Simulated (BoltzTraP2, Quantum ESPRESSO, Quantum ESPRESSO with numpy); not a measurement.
# Band extrema and thermoelectric coefficients of AgBr, part 4 of 4

Aim: where do the bands of AgBr have their extrema, how heavy are electrons and holes, and what Seebeck coefficient follows?

Quantum ESPRESSO 7.5; DFT LDA, scalar-relativistic, plane waves, PseudoDojo norm-conserving pseudopotentials.

So far, gap on the ground-state mesh (eV): step 2 (a first look on a coarse mesh) 0.375; step 3 (ground state) 0.375.

The database entry behind the starting cell differs from later determinations by our own check (about 0.6 % short of the room-temperature cell), so it need not match the best structure at ambient conditions.

### Step 6. Transport from the interpolated bands

Boltzmann transport with one relaxation time: doping only moves the chemical potential, and τ drops out of the Seebeck and Hall coefficients.

This step: DFT LDA, scalar-relativistic, plane waves, PseudoDojo norm-conserving pseudopotentials (Quantum ESPRESSO with numpy post-processing).

Numbers from this step:

```yaml
hole_density_of_states_mass_at_300_k: 4.92 m_e, all valleys
electron_density_of_states_mass_at_300_k: 0.18 m_e, all valleys; rough where light
gap_used: 0.3753 eV
```

Rigid bands, constant relaxation time; rows that the mesh does not resolve are left out; x, y and z agree. Transport, by row, the first 40 of 46 rows:

| T (K) | doping (cm^-3, + holes) | mu - E_VBM (eV) | S x (uV/K) | sigma/tau x (1/(Ω m s)) | kappa_e/tau x (W/(m K s)) | S² sigma/tau x (W/(m K² s)) | R_H, B along z (cm³/C) | Lorenz number (1e-8 V²/K²) | conductivity mass (m_e) | minority/majority carriers | mean S with tau ~ 1/DOS (uV/K) |
| --- | --- | --- | --- | --- | --- | --- | --- | --- | --- | --- | --- |
| 300 | -1.00e21 | 1.559 | -19.5 | 8.57e19 | 6.30e14 | 3.25e10 | -0.00615 | 2.45 | 0.329 | 1.70e-27 | -4.2 |
| 300 | -3.00e20 | 1.125 | -14.6 | 3.26e19 | 2.36e14 | 6.91e9 | -0.0206 | 2.42 | 0.259 | 1.10e-19 | -5.1 |
| 300 | -1.00e20 | 0.7729 | -27.1 | 1.27e19 | 9.19e13 | 9.30e9 | -0.0622 | 2.41 | 0.222 | 2.80e-13 | -12 |
| 300 | -3.00e19 | 0.5629 | -54.8 | 4.33e18 | 3.00e13 | 1.30e10 | -0.208 | 2.31 | 0.195 | 3.20e-9 | -33.1 |
| 300 | -1.00e19 | 0.4619 | -104.9 | 1.53e18 | 9.65e12 | 1.68e10 | -0.623 | 2.1 | 0.184 | 4.80e-7 | -79.9 |
| 300 | -3.00e18 | 0.4007 | -187.2 | 4.66e17 | 2.70e12 | 1.63e10 | -2.07 | 1.93 | 0.181 | 1.70e-5 | -152.2 |
| 300 | -1.00e18 | 0.3632 | -274.9 | 1.56e17 | 8.77e11 | 1.18e10 | -6.22 | 1.88 | 0.181 | 2.20e-4 | -235.1 |
| 300 | -1.00e17 | 0.3001 | -455.5 | 1.61e16 | 1.90e11 | 3.34e9 | -59.7 | 3.93 | 0.18 | 0.024 | -425.5 |
| 300 | 1.00e17 | 0.204 | 779.3 | 5.32e15 | 3.42e11 | 3.23e9 | 29 | 21.5 | 0.543 | 0.025 | -622.8 |
| 300 | 1.00e18 | 0.145 | 706.9 | 4.81e16 | 2.99e11 | 2.40e10 | 5.05 | 2.08 | 0.586 | 2.60e-4 | 479.9 |
| 300 | 3.00e18 | 0.1166 | 613.6 | 1.44e17 | 8.05e11 | 5.43e10 | 1.69 | 1.86 | 0.587 | 2.90e-5 | 540.1 |
| 300 | 1.00e19 | 0.0853 | 510.2 | 4.80e17 | 2.65e12 | 1.25e11 | 0.507 | 1.84 | 0.587 | 2.60e-6 | 456.5 |
| 300 | 3.00e19 | 0.0563 | 416.2 | 1.44e18 | 7.95e12 | 2.49e11 | 0.169 | 1.84 | 0.588 | 2.80e-7 | 364.6 |
| 300 | 1.00e20 | 0.0232 | 314.7 | 4.77e18 | 2.66e13 | 4.73e11 | 0.0504 | 1.86 | 0.591 | 2.30e-8 | 264.7 |
| 300 | 3.00e20 | -0.0106 | 226.1 | 1.41e19 | 8.00e13 | 7.23e11 | 0.0165 | 1.89 | 0.598 | 2.10e-9 | 180 |
| 300 | 1.00e21 | -0.0593 | 138.8 | 4.58e19 | 2.65e14 | 8.82e11 | 0.00474 | 1.93 | 0.615 | 9.60e-11 | 109 |
| 600 | -3.00e20 | 1.12 | -29.3 | 3.24e19 | 4.74e14 | 2.79e10 | -0.0206 | 2.44 | 0.261 | 1.10e-9 | -8.2 |
| 600 | -1.00e20 | 0.7663 | -53.7 | 1.26e19 | 1.76e14 | 3.64e10 | -0.0623 | 2.33 | 0.224 | 3.10e-6 | -24.7 |
| 600 | -3.00e19 | 0.5504 | -103.4 | 4.24e18 | 5.49e13 | 4.53e10 | -0.208 | 2.16 | 0.2 | 6.70e-4 | -67 |
| 600 | -1.00e19 | 0.4388 | -167.9 | 1.51e18 | 2.35e13 | 4.26e10 | -0.607 | 2.6 | 0.19 | 0.017 | -136.7 |
| 600 | -3.00e18 | 0.3665 | -194.1 | 5.87e17 | 2.73e13 | 2.21e10 | -1.49 | 7.75 | - | 0.19 | -212.7 |
| 600 | -1.00e18 | 0.3364 | -140.3 | 3.97e17 | 3.74e13 | 7.81e9 | -1.95 | 15.7 | - | 0.56 | -251.9 |
| 600 | -1.00e17 | 0.322 | -79.7 | 3.41e17 | 4.31e13 | 2.16e9 | -2.01 | 21.1 | - | 0.94 | -271.5 |
| 600 | 1.00e17 | 0.3189 | -62.6 | 3.31e17 | 4.43e13 | 1.30e9 | -2 | 22.3 | - | 0.94 | -275.9 |
| 600 | 1.00e18 | 0.3051 | 26.9 | 3.01e17 | 4.88e13 | 2.18e8 | -1.8 | 27 | - | 0.57 | -294.8 |
| 600 | 3.00e18 | 0.2791 | 236.1 | 2.95e17 | 5.08e13 | 1.64e10 | -0.908 | 28.7 | - | 0.21 | -329 |
| 600 | 1.00e19 | 0.2276 | 493.5 | 5.12e17 | 3.31e13 | 1.25e11 | 0.209 | 10.8 | 0.568 | 0.03 | -359.7 |
| 600 | 3.00e19 | 0.1718 | 485.3 | 1.37e18 | 2.35e13 | 3.23e11 | 0.145 | 2.85 | 0.618 | 0.0036 | -162.6 |
| 600 | 1.00e20 | 0.1083 | 393.5 | 4.50e18 | 4.55e13 | 6.98e11 | 0.0468 | 1.68 | 0.626 | 3.20e-4 | 228.4 |
| 600 | 3.00e20 | 0.0476 | 301.1 | 1.34e19 | 1.28e14 | 1.22e12 | 0.0156 | 1.59 | 0.629 | 3.30e-5 | 257.9 |
| 600 | 1.00e21 | -0.0284 | 201.2 | 4.41e19 | 4.30e14 | 1.79e12 | 0.0046 | 1.63 | 0.638 | 2.20e-6 | 181.3 |
| 900 | -3.00e20 | 1.109 | -47 | 3.21e19 | 7.25e14 | 7.10e10 | -0.0207 | 2.51 | 0.263 | 3.20e-6 | -8.6 |
| 900 | -1.00e20 | 0.7552 | -78.8 | 1.25e19 | 2.56e14 | 7.73e10 | -0.0623 | 2.28 | 0.226 | 9.00e-4 | -39.7 |
| 900 | -3.00e19 | 0.5354 | -126.4 | 4.38e18 | 1.32e14 | 7.00e10 | -0.192 | 3.34 | - | 0.049 | -95.3 |
| 900 | -1.00e19 | 0.4416 | -108.6 | 2.36e18 | 1.81e14 | 2.78e10 | -0.331 | 8.53 | - | 0.34 | -145.8 |
| 900 | -3.00e18 | 0.4072 | -58.8 | 1.91e18 | 2.24e14 | 6.62e9 | -0.362 | 13 | - | 0.73 | -169.1 |
| 900 | -1.00e18 | 0.3978 | -37.7 | 1.82e18 | 2.36e14 | 2.59e9 | -0.36 | 14.4 | - | 0.9 | -175.8 |
| 900 | -1.00e17 | 0.3936 | -27.2 | 1.79e18 | 2.41e14 | 1.33e9 | -0.358 | 15 | - | 0.99 | -178.9 |
| 900 | 1.00e17 | 0.3927 | -24.8 | 1.78e18 | 2.43e14 | 1.10e9 | -0.357 | 15.1 | - | 0.99 | -179.5 |
| 900 | 1.00e18 | 0.3886 | -13.8 | 1.75e18 | 2.48e14 | 3.33e8 | -0.353 | 15.7 | - | 0.9 | -182.5 |

Mean of the diagonal. The Seebeck coefficient by p-type doping:

| p-type doping (cm^-3) | 300 K (μV/K) | 600 K (μV/K) | 900 K (μV/K) |
| --- | --- | --- | --- |
| 1.0e17 | 779 | -62.6 | -24.8 |
| 1.0e18 | 707 | 26.9 | -13.8 |
| 3.0e18 | 614 | 236 | 12.4 |
| 1.0e19 | 510 | 494 | 112 |
| 3.0e19 | 416 | 485 | 316 |
| 1.0e20 | 315 | 394 | 401 |
| 3.0e20 | 226 | 301 | 335 |
| 1.0e21 | 139 | 201 | 236 |

Density of states against energy, zero at the valence-band maximum; read off at these points:

| energy (eV) | density of states (states/eV/cell) |
| --- | --- |
| -1.50 | 2.14 |
| -1.40 | 2.14 |
| -1.34 | 1.97 |
| -1.30 | 1.93 |
| -1.20 | 1.69 |
| -1.18 | 1.95 |
| -1.14 | 1.85 |
| -1.10 | 1.73 |
| -1.00 | 1.65 |
| -0.92 | 1.78 |
| -0.90 | 1.59 |
| -0.80 | 1.69 |
| -0.70 | 1.56 |
| -0.60 | 1.59 |
| -0.50 | 1.51 |
| -0.40 | 1.59 |
| -0.30 | 1.48 |
| -0.20 | 1.51 |
| -0.10 | 1.48 |
| 0.00 | 0.057 |
| 0.10 | 0 |
| 0.20 | 0 |
| 0.30 | 0 |
| 0.40 | 0.004 |
| 0.50 | 0.011 |
| 0.60 | 0.0130 |
| 0.70 | 0.018 |
| 0.80 | 0.017 |
| 0.90 | 0.02 |
| 1.00 | 0.027 |
| 1.10 | 0.025 |
| 1.20 | 0.0400 |
| 1.30 | 0.04 |
| 1.40 | 0.0990 |
| 1.50 | 0.127 |
| 1.60 | 0.158 |
| 1.70 | 0.186 |
| 1.80 | 0.201 |

The hot, lightly doped rows show conduction by both carriers. Its onset is set by the gap, which a semilocal level does not get right.

Settings: bands on 20×20×20 points, 1607 star functions (5 a point), sums on 120×120×120; no shift of the gap.

The thermal density-of-states mass of electrons, 0.18 mₑ, agrees with 0.17 mₑ from the curvature and the valley count.

### Step 7. BoltzTraP2

BoltzTraP2 reads the same dense bands, as an independent check.

This step: DFT LDA, scalar-relativistic, plane waves, PseudoDojo norm-conserving pseudopotentials; rigid bands, constant relaxation time (BoltzTraP2 26.3.1).

Started as:

```bash
btp2 -vv -n 8 interpolate -m 3 -e -0.1 -E 0.1 x.save
btp2 -vv -n 8 integrate interpolation.bt2 300:801:250
```

Numbers of over 12 decimals in the logs are rounded to 6 here.

The program printed:

```text
[... loader messages cut ...]
INFO    │ successfully loaded a Quantum ESPRESSO calculation
INFO    │ Fermi energy: 0.290983
INFO    │ Number of independent second-order linear response tensors: 1
INFO    │ Nvalence (before BANDANA) = 26
INFO    │ BANDANA output
INFO    │ 8 0.179001 0.201669 True
INFO    │ 9 0.186106 0.201717 True
INFO    │ 10 0.201659 0.223464 True
INFO    │ 11 0.201659 0.290983 True
INFO    │ 12 0.204972 0.290983 True
INFO    │ 13 0.304775 0.466399 True
INFO    │ Nvalence (after BANDANA chops off low and high lying bands) = 10.0
INFO    │ there are 256 irreducible k points in the input
INFO    │ 768 irreducible k points have been requested
INFO    │ 48 unique rotations
INFO    │ 36864 total k points in the sphere
INFO    │ 940 irreducible k points have been generated
INFO    │ the interpolation took 0.552 s
INFO    │ about to save the results to <dir>
INFO    │ saving the results took 0.0886 s
INFO    │ successfully loaded a BT2 calculation
INFO    │ Fermi energy: 0.290983
INFO    │ sucessfully loaded interpolation.bt2
INFO    │ rebuilding the bands took 0.545 s
INFO    │ computing the DOS took 0.521 s
INFO    │ smoothing the DOS took 0.000883 s
INFO    │ Temperatures: [300. 550. 800.]
INFO    │ Fermi level from DFT: 0.290983
INFO    │ Refined Fermi level: 0.297717
INFO    │ Intrinsic chemical potential for each T: [0.29771714 0.3022974  0.30451298]
INFO    │ Chemical potentials: [0.20251177 0.20298661 0.20346145 0.20393629 0.20441113 0.20488597
INFO    │  ...
INFO    │ computing the FD moments took 0.275 s
INFO    │ trace output file: interpolation.trace
INFO    │ conductivity/seebeck output file: interpolation.condtens
INFO    │ Hall coefficient output file: interpolation.halltens
INFO    │ JSON output file: interpolation.btj
```

The job ended after 7.8 s (8 threads of Arm Neoverse N1, shared host; peak memory 0.35 GiB).

Resolved: 1.6 or more steps of the interpolation mesh to the thermal or Fermi wavevector, and some 400 points in the thermal shell; interpolated between the rows of .condtens and .halltens to the stated doping; x, y and z agree. Transport, by row:

| T (K) | doping (cm^-3, + holes) | mu - E_VBM (eV) | S x (uV/K) | sigma/tau x (1/(Ω m s)) | kappa_e/tau x (W/(m K s)) | R_H xyz, B along z (cm³/C) | resolved by the mesh |
| --- | --- | --- | --- | --- | --- | --- | --- |
| 300 | -1.00e21 | 1.562 | -35.5 | 8.92e19 | 6.07e14 | -0.00597 | no |
| 300 | -3.00e20 | 1.13 | -28.1 | 3.72e19 | 2.11e14 | -0.0179 | no |
| 300 | -1.00e20 | 0.7723 | -28.8 | 1.42e19 | 7.41e13 | -0.0558 | no |
| 300 | -3.00e19 | 0.5641 | -81 | 4.12e18 | 3.25e13 | -0.217 | no |
| 300 | -1.00e19 | 0.4623 | -118.1 | 1.53e18 | 8.69e12 | -0.618 | no |
| 300 | -1.00e18 | 0.3601 | -265 | 1.53e17 | 8.77e11 | -6.35 | no |
| 300 | 1.00e18 | 0.1457 | 705.3 | 4.81e16 | 3.07e11 | 5.13 | no |
| 300 | 1.00e19 | 0.0859 | 509 | 4.80e17 | 2.67e12 | 0.515 | no |
| 300 | 3.00e19 | 0.0569 | 415 | 1.44e18 | 8.01e12 | 0.171 | no |
| 300 | 1.00e20 | 0.0237 | 313.5 | 4.78e18 | 2.68e13 | 0.0509 | no |
| 300 | 3.00e20 | -0.0104 | 225.3 | 1.42e19 | 8.07e13 | 0.0166 | no |
| 300 | 1.00e21 | -0.0591 | 138.3 | 4.58e19 | 2.65e14 | 0.00474 | no |
| 550 | -1.00e21 | 1.555 | -40.4 | 8.65e19 | 1.13e15 | -0.00608 | yes |
| 550 | -3.00e20 | 1.123 | -32.7 | 3.35e19 | 4.14e14 | -0.0199 | no |
| 550 | -1.00e20 | 0.7665 | -48.6 | 1.26e19 | 1.57e14 | -0.0624 | no |
| 550 | -3.00e19 | 0.5524 | -99.3 | 4.32e18 | 4.95e13 | -0.205 | no |
| 550 | -1.00e19 | 0.4424 | -165.2 | 1.49e18 | 1.85e13 | -0.62 | no |
| 550 | -1.00e18 | 0.3303 | -179.6 | 2.87e17 | 2.24e13 | -2.83 | no |
| 550 | 1.00e18 | 0.2861 | 98.5 | 1.91e17 | 3.29e13 | -2.31 | no |
| 550 | 1.00e19 | 0.2034 | 535.8 | 4.81e17 | 1.70e13 | 0.352 | yes |
| 550 | 3.00e19 | 0.1515 | 482.8 | 1.37e18 | 1.66e13 | 0.154 | yes |
| 550 | 1.00e20 | 0.0931 | 384.7 | 4.54e18 | 4.15e13 | 0.0475 | yes |
| 550 | 3.00e20 | 0.0369 | 292.1 | 1.35e19 | 1.21e14 | 0.0158 | yes |
| 550 | 1.00e21 | -0.0344 | 193.2 | 4.44e19 | 4.06e14 | 0.00462 | yes |
| 800 | -1.00e21 | 1.545 | -51.1 | 8.56e19 | 1.69e15 | -0.00614 | yes |
| 800 | -3.00e20 | 1.115 | -42.5 | 3.25e19 | 6.31e14 | -0.0204 | yes |
| 800 | -1.00e20 | 0.7582 | -69.7 | 1.24e19 | 2.28e14 | -0.0631 | no |
| 800 | -3.00e19 | 0.5379 | -124.5 | 4.28e18 | 8.71e13 | -0.201 | no |
| 800 | -1.00e19 | 0.4326 | -140.2 | 1.90e18 | 9.95e13 | -0.439 | no |
| 800 | -1.00e18 | 0.3772 | -61.8 | 1.24e18 | 1.46e14 | -0.556 | no |
| 800 | 1.00e18 | 0.3622 | -14.9 | 1.14e18 | 1.60e14 | -0.54 | no |
| 800 | 1.00e19 | 0.3157 | 193.7 | 1.06e18 | 1.81e14 | -0.278 | yes |
| 800 | 3.00e19 | 0.256 | 401.3 | 1.60e18 | 1.37e14 | 0.0272 | yes |
| 800 | 1.00e20 | 0.1748 | 408 | 4.46e18 | 9.57e13 | 0.0414 | yes |
| 800 | 3.00e20 | 0.0957 | 326.6 | 1.31e19 | 1.70e14 | 0.0152 | yes |
| 800 | 1.00e21 | -2.00e-4 | 226.1 | 4.31e19 | 5.31e14 | 0.00454 | yes |

### Step 8. Results

| Item | Value |
| --- | --- |
| gap | 0.375 eV, indirect |
| valence-band maximum | L |
| conduction-band minimum | Γ |
| electron masses (mₑ) | 0.174, 0.174, 0.174 |
| hole valleys | 4 |
| hole masses along [100], from the top branch down (mₑ) | 4.29, 0.274 |
| hole masses along [111], from the top branch down (mₑ) | 0.578, 0.365 |
| Seebeck coefficient at 300 K, n-type 1e19 cm⁻³ (x, y, z) | -105, -105, -105 µV/K |
| Seebeck coefficient at 300 K, p-type 1e19 cm⁻³ (x, y, z) | 510, 510, 510 µV/K |

What this shows: AgBr has an indirect gap of 0.38 eV at this level, from L to Γ, with conductivity masses of 0.17 mₑ (from the curvature) for electrons and 0.59 mₑ (thermal average) for holes. The conduction valley is nearly isotropic. The valence top is 2-fold degenerate, so holes have several branches whose masses depend on direction. At 1e20 cm⁻³ and 300 K the power factor over τ is larger for holes, by a factor of 51; equal relaxation times are assumed, which favours heavy bands. At low doping and high temperature, carriers excited across this gap cut the Seebeck coefficient and raise the Lorenz number. Semilocal functionals usually give gaps that are too small, and light masses that are too light along with them. Spin–orbit coupling is left out, which can shift and split bands of the heavier elements.

[Launcher and loader lines and one remark on files are left out of these logs.]

[Logs are printed without paths, hosts, clocks, repeated set-up lines and the standing remarks that a program may print on its own settings, such as how far it seeks lower states.]

[Hosts, paths, dates, database ids (printed as entryN), source tags and the programs' standing remarks are cut or masked in the printed files.]
